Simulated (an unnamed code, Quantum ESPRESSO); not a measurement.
# LiBr (P6_3mc): Raman and infrared activity, part 3 of 3

Aim: Raman and infrared lines of LiBr (P6_3mc).

Quantum ESPRESSO 8.0 development, patched; DFT LDA, scalar-relativistic, plane waves, PseudoDojo norm-conserving pseudopotentials.

So far, highest mode moved by the LO-TO term (cm⁻¹): step 9 (the LO-TO splitting (1 0 0)) 400. The relaxed cell has a = 4.042, c = 6.480 Å (conventional setting).

### Step 10. The LO-TO splitting (0 0 1)

dynmat.in

```
 &input
    fildyn='g.dyn',
    asr='crystal',
    fileig='dynmat.eig',
    q(1)=0.0,
    q(2)=0.0,
    q(3)=1.0,
 /
```

Command:

```bash
$ dynmat.x -in dynmat.in > dynmat.out
```

The program printed:

```text
[banner, memory and clock lines left out]
Program DYNMAT v.8.0dev

     Reading Dynamical Matrix from file g.dyn
     ...Force constants read
     ...epsilon and Z* read
     ...Raman cross sections read
     Acoustic Sum Rule: || Z*(ASR) - Z*(orig)|| =    1.079588E-03
     Acoustic Sum Rule: ||dyn(ASR) - dyn(orig)||=    6.475137E-06

     Polarizability (A^3 units)
     multiply by 0.605192 for Clausius-Mossotti correction (not under assume_isolated = 'mt')
        14.176968    0.000000    0.000000
         0.000000   14.176968   -0.000000
         0.000000    0.000000   14.494019

     IR activities are in (D/A)^2/amu units
     Raman activities are in A^4/amu units
     multiply Raman by 0.134144 for Clausius-Mossotti correction (not under assume_isolated = 'mt')

# mode   [cm-1]    [THz]      IR          Raman   depol.fact
    1     -0.00   -0.0000    0.0000         0.0000    0.7293
    2     -0.00   -0.0000    0.0000         0.0000    0.4205
    3      0.00    0.0000    0.0000         0.0000    0.1387
    4     42.01    1.2594    0.0000         0.0853    0.7500
    5     42.01    1.2594    0.0000         0.0853    0.7500
    6    116.02    3.4781    0.0000         0.0000    0.7142
    7    320.31    9.6026    0.0000         1.4736    0.7500
    8    320.31    9.6026    0.0000         1.4736    0.7500
    9    323.37    9.6944    7.0482         0.9973    0.7500
   10    323.37    9.6944    7.0482         0.9973    0.7500
   11    359.41   10.7747    0.0000         0.0000    0.7109
   12    390.36   11.7027    7.4247         5.3148    0.7031

[end of the log left out, with the tail of the file of modes that dynmat.x writes under the same name]
```

Read from the output:

```yaml
highest_mode_moved_by_the_lo_to_term: 390.4 cm⁻¹
```

Zone-centre frequencies as printed; negative means imaginary. Modes:

| mode | frequency (cm⁻¹) |
| --- | --- |
| 1 | 0 |
| 2 | 0 |
| 3 | 0 |
| 4 | 42.01 |
| 5 | 42.01 |
| 6 | 116 |
| 7 | 320.3 |
| 8 | 320.3 |
| 9 | 323.4 |
| 10 | 323.4 |
| 11 | 359.4 |
| 12 | 390.4 |

The field moves one mode, from 308 to 390 cm⁻¹; the others stay.

### Step 11. Modes along a direction of q (1 1 1)

dynmat.in

```
 &input
    fildyn='g.dyn',
    asr='crystal',
    fileig='dynmat.eig',
    q(1)=1.0,
    q(2)=1.0,
    q(3)=1.0,
 /
```

Command:

```bash
$ dynmat.x -in dynmat.in > dynmat.out
```

The program printed:

```text
[banners, grids, parts of the stress and lines that vanish by symmetry left out]
[banner, memory and clock lines left out]
Program DYNMAT v.8.0dev

     Reading Dynamical Matrix from file g.dyn
     ...Force constants read
     ...epsilon and Z* read
     ...Raman cross sections read
     Acoustic Sum Rule: || Z*(ASR) - Z*(orig)|| =    1.079588E-03
     Acoustic Sum Rule: ||dyn(ASR) - dyn(orig)||=    6.475137E-06

     Polarizability (A^3 units)
     multiply by 0.605192 for Clausius-Mossotti correction (not under assume_isolated = 'mt')
        14.176968    0.000000    0.000000
         0.000000   14.176968   -0.000000
         0.000000    0.000000   14.494019

     IR activities are in (D/A)^2/amu units
     Raman activities are in A^4/amu units
     multiply Raman by 0.134144 for Clausius-Mossotti correction (not under assume_isolated = 'mt')

# mode   [cm-1]    [THz]      IR          Raman   depol.fact
    1     -0.00   -0.0000    0.0000         0.0000    0.1492
    2      0.00    0.0000    0.0000         0.0000    0.2849
[...]
11    359.41   10.7747    0.0000         0.0000    0.7308
   12    397.38   11.9131    7.1506         2.1710    0.7185

[end of the log left out, with the tail of the file of modes that dynmat.x writes under the same name]
```

This step gave:

```yaml
highest_mode_moved_by_the_lo_to_term: 397.4 cm⁻¹
```

Zone-centre frequencies as printed; negative means imaginary. Modes:

| mode | frequency (cm⁻¹) |
| --- | --- |
| 1 | 0 |
| 2 | 0 |
| 3 | 0 |
| 4 | 42.01 |
| 5 | 42.01 |
| 6 | 116 |
| 7 | 312.5 |
| 8 | 320.3 |
| 9 | 320.3 |
| 10 | 323.4 |
| 11 | 359.4 |
| 12 | 397.4 |

The field moves 2 modes; the highest of them now lies at 397 cm⁻¹, where the highest that moved away lay at 323.

### Step 12. Cross-check with the unnamed code

A second program on the same cell, potentials, cutoff and meshes tests the implementation of the phonon response, not its convergence. Its field response is summed in its own way. Its k mesh is centred on Γ.

This step: DFT LDA, scalar-relativistic, plane waves, PseudoDojo norm-conserving pseudopotentials (unnamed code).

input.yaml

```yaml
crystal:
  lattice:
    - [4.0424376699, 0.0, 0.0]
    - [-2.021218835, 3.5008537154, 0.0]
    - [0.0, 0.0, 6.480186009]
  atoms:
    - { symbol: Li, position: [0.6666666667, 0.3333333333, 0.8777206589] }
    - { symbol: Li, position: [0.3333333333, 0.6666666667, 0.3777206589] }
    - { symbol: Br, position: [0.6666666667, 0.3333333333, 0.4972773411] }
    - { symbol: Br, position: [0.3333333333, 0.6666666667, 0.9972773411] }
kpoints:
  mp_grid: { grid: [6, 6, 4] }
hamiltonian:
  xc: lda
  pseudopotentials: { kind: nc, accuracy: standard }
scf:
  occupations: { method: fixed }
output:
  eigenvalues: true
basis:
  ecutwfc: 897.976
phonons:
  method: dfpt
  dielectric: true
  rigid_motions: translations
  raman: true
```

Command:

```bash
$ dft run input.yaml --threads 8 --pin off --max-ram 16384MiB --backend cpu --events-out ev --progress --plain --runs-dir out
```

The program printed:

```text
Warning: basis.ecutwfc = 897.976 eV is below the records' recommended 1006.821291 eV, and the density's cutoff is lower with it unless basis.ecutrho_ratio is high enough to keep the records' density cutoff: compare with a run at a higher cutoff
Engine: dft, aarch64-unknown-linux-gnu
Pseudopotentials: kind: nc
Pseudopotential: Li, nc, valence charge 3, recommended cutoff 1006.821291 eV (normal), Li.nc.paw (PseudoDojo's, or run here from an input of PseudoDojo's; its table is named by hamiltonian.pseudopotentials.accuracy)
Pseudopotential: Br, nc, valence charge 7, recommended cutoff 598.650497 eV (normal), Br.nc.paw (PseudoDojo's, or run here from an input of PseudoDojo's; its table is named by hamiltonian.pseudopotentials.accuracy)
Functional definition: SPW92
  exchange = slater_x
  correlation = pw_c
Crystal: 4 atoms, lattice volume = 91.707 Å³
Basis set: ecut = 897.976 eV, 5599 PW (Γ), exchange–correlation on 80×80×128 points (8 copies of the dense FFT grid, shifted against one another)
Bands: 14, of which v1, the nominal top of the filled ones, is band 10 counted from 1 (9 counted from 0)
Symmetry: 12 space group operations
k-points: 47 of 144 (irreducible under 2 space group operations, time reversal used)
Non-local potential: Li, projectors of the file, l = 0: 2, l = 1: 2
Non-local potential: Br, projectors of the file, l = 0: 2, l = 1: 2, l = 2: 2
Initial density: superposition of atomic densities (chi_scale 0.1, normalization cell, long waves kept (reshape's long-wave potential 0.00 eV rms))
Initial wavefunctions: pseudopotential atomic-orbital guess
Functional: x = slater, c = lda
SCF iter   1: F=—  HF=-1252.860277 eV  |F-HF|=—  |Δ(HF+E_count)|=         —  Δρ=3.08e-2  dr2=7.20e-1  ethr=3.10e-3  ⟨swp⟩=5.0  Hψ=3363  notcnv=0  defer=93
preconditioner: auto → Resta (q_TF=auto, 2.117 Å⁻¹)  ε∞=2.8  [insulator: Δε(μ)=4.767 eV  Ē_g=11.577 eV  n_scr=22 (ndim 8)  ℏωp=15.5 eV  f_vac=0.000  ε∞_Penn≈2.8]
SCF iter   2: F=—  HF=-1252.582416 eV  |F-HF|=—  |Δ(HF+E_count)|=   2.78e-1  Δρ=1.51e-2  dr2=2.37e-1  ethr=3.10e-3  ⟨swp⟩=1.9  Hψ=1105  notcnv=0  defer=91
SCF iter   3: F=—  HF=-1252.465434 eV  |F-HF|=—  |Δ(HF+E_count)|=   1.17e-1  Δρ=2.69e-3  dr2=3.45e-3  ethr=1.19e-3  ⟨swp⟩=2.7  Hψ=1272  notcnv=0  defer=93
SCF iter   4: F=—  HF=-1252.466027 eV  |F-HF|=—  |Δ(HF+E_count)|=   5.93e-4  Δρ=3.05e-4  dr2=1.21e-4  ethr=1.72e-5  ⟨swp⟩=2.0  Hψ=753  notcnv=0  defer=93
SCF iter   5: F=—  HF=-1252.466065 eV  |F-HF|=—  |Δ(HF+E_count)|=   3.85e-5  Δρ=4.75e-5  dr2=2.27e-6  ethr=6.03e-7  ⟨swp⟩=2.5  Hψ=1151  notcnv=0  defer=93
SCF iter   6: F=—  HF=-1252.466115 eV  |F-HF|=—  |Δ(HF+E_count)|=   4.93e-5  Δρ=8.79e-6  dr2=8.03e-8  ethr=1.13e-8  ⟨swp⟩=2.5  Hψ=990  notcnv=0  defer=78
SCF iter   7: F=—  HF=-1252.466115 eV  |F-HF|=—  |Δ(HF+E_count)|=   1.91e-8  Δρ=3.09e-6  dr2=8.50e-9  ethr=4.01e-10  ⟨swp⟩=2.0  Hψ=1022  notcnv=0  defer=80
SCF iter   8: F=—  HF=-1252.466115 eV  |F-HF|=—  |Δ(HF+E_count)|=   2.59e-9  Δρ=5.43e-7  dr2=2.07e-10  ethr=4.25e-11  ⟨swp⟩=2.0  Hψ=965  notcnv=0  defer=80
SCF iter   9: F=-1252.466115 eV  HF=-1252.466115 eV  |F-HF|=2.27e-13  |Δ(HF+E_count)|=  3.30e-11  Δρ=6.87e-8  dr2=3.23e-12  ethr=1.00e-12  ⟨swp⟩=10.2  Hψ=4854  notcnv=0
SCF 1 converged in 9 iterations: F = -1252.466115 eV  dr2 = 3.23e-12
DFPT response loops at Γ: preconditioner auto → none (the input reference at scf.mixing.eps_inf says where Resta's filter doesn't serve); β = 0.50; Broyden in place of MSR1
── the response to a field inside a basis, on 10×10×6 k-points: an SCF that follows is theirs, and a resumed run solves both again ──
Bands: 11, of which v1, the nominal top of the filled ones, is band 10 counted from 1 (9 counted from 0)
k-points: 90 of 600 (irreducible under 4 space group operations, time reversal used)
Initial density: handed on by an earlier stage of this run
Initial wavefunctions: pseudopotential atomic-orbital guess (no wavefunctions were taken with the density)
Eigensolver: Dense (90 Hₖ)
SCF iter   1: F=—  HF=-1252.465939 eV  |F-HF|=—  |Δ(HF+E_count)|=         —  Δρ=2.18e-4  dr2=3.91e-6  ethr=1.00e-1
preconditioner: auto → Resta (q_TF=auto, 2.117 Å⁻¹)  ε∞=3.2  [insulator: Δε(μ)=5.015 eV  Ē_g=10.416 eV  n_scr=22 (ndim 8)  ℏωp=15.5 eV  f_vac=0.019  ε∞_Penn≈3.2]
SCF iter   2: F=—  HF=-1252.465939 eV  |F-HF|=—  |Δ(HF+E_count)|=   2.21e-7  Δρ=1.04e-4  dr2=8.86e-7  ethr=1.95e-8
SCF iter   3: F=—  HF=-1252.465939 eV  |F-HF|=—  |Δ(HF+E_count)|=   4.65e-8  Δρ=2.37e-6  dr2=2.13e-9  ethr=4.43e-9
SCF iter   4: F=-1252.465939 eV  HF=-1252.465939 eV  |F-HF|=9.32e-12  |Δ(HF+E_count)|=   2.04e-9  Δρ=1.84e-7  dr2=3.68e-11  ethr=1.06e-11
SCF 1 converged in 4 iterations: F = -1252.465939 eV  dr2 = 3.68e-11
DFPT response loops at Γ: mixed as the last ones told, above
DFPT response loops at Γ: mixed as the last ones told, above
SCF converged after 9 iterations
Free energy (F): -1252.466115 eV
Harris-Foulkes:  -1252.466115 eV  (|F-HF|=2.27e-13)
Internal energy: -1252.466115 eV  (E = F + TS)
E sigma→0 (E₀):  -1252.466115 eV
Fermi energy:    0.606295 eV
--- Per-component energies (eV) ---
  E_band       = -223.689828
  E_kinetic    = 520.344069
  E_local      = -741.984373  (includes V_loc(G=0)·N_el)
  E_nonlocal   = -118.684031
  E_hartree    = 216.309580
  E_xc         = -370.119793
  E_vxc        = -315.984629  (∫ρ·V_xc dr)
  E_ewald      = -758.331567
  E_smearing   = -0.000000  (= −TS)
  E_closure    = 0.000000  (closes the sum)
  Σ components = -1252.466115   (vs F -1252.466115, Δ=0.00e0)
--- Band table (eV; the first three rows and the last of 47) ---
  k-point 0: bands = [... 6 lower, 0.1026, 0.5229, 0.5229, 0.6063, 5.4297, 7.4286, 9.0470, 9.0470]
  k-point 1: bands = [... 6 lower, 0.1611, 0.1611, 0.4581, 0.4581, 5.9320, 7.3075, 9.0759, 9.0759]
  k-point 2: bands = [... 6 lower, 0.3064, 0.3064, 0.3064, 0.3064, 6.8097, 6.8097, 9.3106, 9.3106]
  k-point 46: bands = [... 6 lower, -0.8174, -0.4682, -0.2748, 0.0684, 7.1457, 7.7647, 8.6464, 9.4005]
--- Phonons (Γ-DFPT): 4 representative perturbations + reference, on 47 of 144 k-points (Σ response iterations 16) ---
  k mesh reduced under 2 symmetry operations, with k and −k counted as one. Each operation leaves every solved perturbation unchanged. A smaller set is not considered because the run solves the response to a homogeneous field
  ASR residual: 7.026e-5 → 0.000e0 eV/Å²; symmetrization residual: 5.292e-7 eV/Å²
  ASR residual per site (eV/Å²): 3.16e-5 3.16e-5 7.03e-5 7.03e-5
  Γ frequencies (cm⁻¹): 0.00 0.00 0.00 42.00 42.00 116.00 307.50 320.31 320.31 323.38 323.38 359.41
  ε∞ (high-frequency dielectric tensor):
        2.939915     0.000000    -0.000000
        0.000000     2.939915     0.000000
       -0.000000    -0.000000     2.985936
  ε⁰ (static dielectric tensor: ions relaxed, cell fixed):
        4.504580     0.000000    -0.000000
        0.000000     4.504580     0.000000
       -0.000000     0.000000     4.810881
  ε⁰ − ε∞ (ionic part):
        1.564665     0.000000    -0.000000
        0.000000     1.564665     0.000000
       -0.000000     0.000000     1.824945
  softest optical mode at Γ: 42.00 cm⁻¹; the repairs (sum rule, projections) moved no ω² at Γ by more than (1.22 cm⁻¹)²
  Born effective charges Z* (e; rows j = field, columns β = displacement):
    site 0:
         0.98671    0.00000    0.00000
         0.00000    0.98671    0.00000
         0.00000   -0.00000    1.01331
    site 1:
         0.98671    0.00000   -0.00000
         0.00000    0.98671    0.00000
        -0.00000    0.00000    1.01331
    site 2:
        -0.98671   -0.00000   -0.00000
        -0.00000   -0.98671    0.00000
        -0.00000    0.00000   -1.01331
    site 3:
        -0.98671   -0.00000    0.00000
        -0.00000   -0.98671   -0.00000
         0.00000   -0.00000   -1.01331
  Z* charge neutrality: 5.796e-4 e pre-enforcement
  solved inside a basis spanned on kpoints, on 10×10×6 k-points: ε∞ is read to err by 6.3e-3, Z* by 7.6e-3 e (field_mesh: kpoints solves on kpoints); Z* is corrected for what the basis lacks
  Raman tensors (in the event stream and the table raman_tensors.tsv): an entry may err by 1.6e-3 Å², one of the second-order susceptibility by 3.4e-3 pm/V (basis, points and sum rule); their sum over the sites missed zero by 3.256e-5 Å² ahead of its enforcement
  optical modes at Γ without the LO–TO term, one row a degenerate level:
      ω (cm⁻¹)  modes    IR ((D/Å)²/amu)  static Raman (Å⁴/amu)  depolarisation
         42.00      2             0.0000                 0.1646           0.750
        116.00      1             0.0000                 0.0000               —
        307.50      1             7.4198                 5.3939           0.710
        320.31      2             0.0000                 3.0681           0.750
        323.38      2            14.0707                 1.9855           0.750
        359.41      1             0.0000                 0.0000               —
  optical modes at Γ + LO–TO along q̂ = [1.0000, 0.0000, 0.0000]:
      ω (cm⁻¹)  modes    IR ((D/Å)²/amu)  static Raman (Å⁴/amu)  depolarisation
         42.00      2             0.0000                 0.1646           0.750
        116.00      1             0.0000                 0.0000               —
        307.50      1             7.4198                 5.3939           0.710
        320.31      2             0.0000                 3.0681           0.750
        323.38      1             7.0354                 0.9927           0.750
        359.41      1             0.0000                 0.0000               —
        400.29      1             7.0354                 0.7392           0.750
  optical modes at Γ + LO–TO along q̂ = [0.0000, 1.0000, 0.0000]:
      ω (cm⁻¹)  modes    IR ((D/Å)²/amu)  static Raman (Å⁴/amu)  depolarisation
         42.00      2             0.0000                 0.1646           0.750
        116.00      1             0.0000                 0.0000               —
        307.50      1             7.4198                 5.3939           0.710
        320.31      2             0.0000                 3.0681           0.750
        323.38      1             7.0354                 0.9927           0.750
        359.41      1             0.0000                 0.0000               —
        400.29      1             7.0354                 0.7392           0.750
  optical modes at Γ + LO–TO along q̂ = [0.0000, 0.0000, 1.0000]:
      ω (cm⁻¹)  modes    IR ((D/Å)²/amu)  static Raman (Å⁴/amu)  depolarisation
         42.00      2             0.0000                 0.1646           0.750
        116.00      1             0.0000                 0.0000               —
        320.31      2             0.0000                 3.0681           0.750
        323.38      2            14.0707                 1.9855           0.750
        359.41      1             0.0000                 0.0000               —
        390.32      1             7.4198                 3.5360           0.727
```

Wall time 87 s (8 threads); peak memory 2.6 GiB.

Read from the output:

| Property | Result |
| --- | --- |
| sum-rule residual before enforcement | 7.03e-5 eV/Å² |
| miss of the charge sum rule | 5.80e-4 e |
| estimated error of the dielectric tensor | 0.006347 |
| estimated error of the Born charges | 0.007576 e |
| mean high-frequency dielectric constant | 2.955 |
| largest Born charge in size (third of the trace) | 0.9956 e |
| mean static dielectric constant | 4.607 |
| highest mode moved by the LO-TO term | 400.3 cm⁻¹ |

Transverse modes. Infrared lines, with heights relative to the strongest:

| position (cm⁻¹) | label | IR intensity ((D/Å)²/amu), degenerate modes summed, relative |
| --- | --- | --- |
| 42 | E2 | 0.0 |
| 116 | B1 | 0.0 |
| 308 | A1 | 53 |
| 320 | E2 | 0.0 |
| 323 | E1 | 100 |
| 359 | B1 | 0.0 |

Activity x (w_L - w)^4 (n + 1)/w, 532 nm, 300 K. Lines of the Raman spectrum (strongest = 100):

| position (cm⁻¹) | label | Stokes intensity, strongest 100 |
| --- | --- | --- |
| 42 | E2 | 100 |
| 116 | B1 | 0.0 |
| 308 | A1 | 100 |
| 320 | E2 | 54 |
| 323 | E1 | 34 |
| 359 | B1 | 0.0 |

### Step 13. Side by side: QE PseudoDojo and the unnamed code, PseudoDojo

Numbers from this step:

* root-mean-square difference: 0.01 cm⁻¹
* largest difference: 0.02 cm⁻¹

Frequencies side by side, by row:

| q (reciprocal lattice) | mode | QE PseudoDojo (cm⁻¹) | unnamed code, PseudoDojo (cm⁻¹) |
| --- | --- | --- | --- |
| 0 0 0 | 1 | 0 | 0 |
| 0 0 0 | 2 | 0 | 0 |
| 0 0 0 | 3 | 0 | 0 |
| 0 0 0 | 4 | 42.01 | 42 |
| 0 0 0 | 5 | 42.01 | 42 |
| 0 0 0 | 6 | 116 | 116 |
| 0 0 0 | 7 | 307.5 | 307.5 |
| 0 0 0 | 8 | 320.3 | 320.3 |
| 0 0 0 | 9 | 320.3 | 320.3 |
| 0 0 0 | 10 | 323.4 | 323.4 |
| 0 0 0 | 11 | 323.4 | 323.4 |
| 0 0 0 | 12 | 359.4 | 359.4 |

The two runs side by side. Further quantities:

| quantity | QE PseudoDojo | unnamed code, PseudoDojo |
| --- | --- | --- |
| mean ε∞ | 2.957 | 2.955 |
| largest Born charge in size (e; the first before, the second after the charge sum rule) | 0.996 | 0.996 |
| summed IR intensity ((D/Å)²/amu) | 21.52 | 21.49 |
| summed Raman activity (Å⁴/amu) | 10.43 | 10.61 |

At the zone centre the largest difference (acoustic modes at Γ apart) is 0.006 % of the highest mode.

### Step 14. Summary of results

| Item | Value |
| --- | --- |
| space group after relaxation | P6_3mc |
| volume per atom | 22.9 Å³ |
| gap on the k-mesh | 4.82 eV |
| highest optical zone-centre mode (no LO-TO term) | 359.4 cm⁻¹ |
| lowest optical zone-centre mode | 42.0 cm⁻¹ |
| highest mode moved by the LO-TO term | 400.3 cm⁻¹ |
| mean high-frequency dielectric constant | 2.96 |
| largest Born charge in size (third of the trace) | 0.996 e |
| mean static dielectric constant | 4.61 |
| imaginary optical modes at the zone centre (no q mesh in this session) | none |
| largest difference from the unnamed code, PseudoDojo | 0.02 cm⁻¹ |

What this shows: The largest Raman activity of LiBr (P6_3mc) lies at 307 cm⁻¹ and the strongest infrared line at 323 cm⁻¹ (transverse modes). At the LDA level the optical modes of LiBr (P6_3mc) at the zone centre (no LO-TO term) run from 42 to 359 cm⁻¹. Along the directions run, the highest mode that the macroscopic field moves lies at 400 cm⁻¹. Lattice motion raises the mean dielectric constant from 2.957 to 4.611. The Born charge of Li is 0.9962 e against a formal charge of +1, close to the ionic value. Of the 9 optical modes, 4 are Raman active alone, 2 are silent and 3 are both infrared and Raman active. QE PseudoDojo and the unnamed code, PseudoDojo agree to 0.02 cm⁻¹ (0.006 % of the highest mode compared) on all solved modes but the acoustic ones at Γ, without the LO-TO term. These are harmonic frequencies at zero temperature: anharmonic shifts and linewidths and thermal expansion are left out. The relaxation ran at 66 Ry, under the 74 Ry recommended for these files; the stress of so short a basis can leave the cell about one per cent too small. The unnamed code warns that the cutoff lies 11 % under the one recommended for these files; agreement at one cutoff is not convergence. The build is a development version in which the Raman tensors of release 7.5 are mended; dynmat.x leaves out the electro-optic term of LO lines. The structure comes from a database and need not be the phase that is stable at ambient conditions.

[Host names and launcher messages were left out of these logs when they were recorded.]

[Logs are printed without paths, hosts, clocks, repeated set-up lines and the standing remarks that a program may print on its own settings, such as how far it seeks lower states.]

[Hosts, paths, dates, database ids (printed as entryN), source tags and the programs' standing remarks are cut or masked in the printed files.]
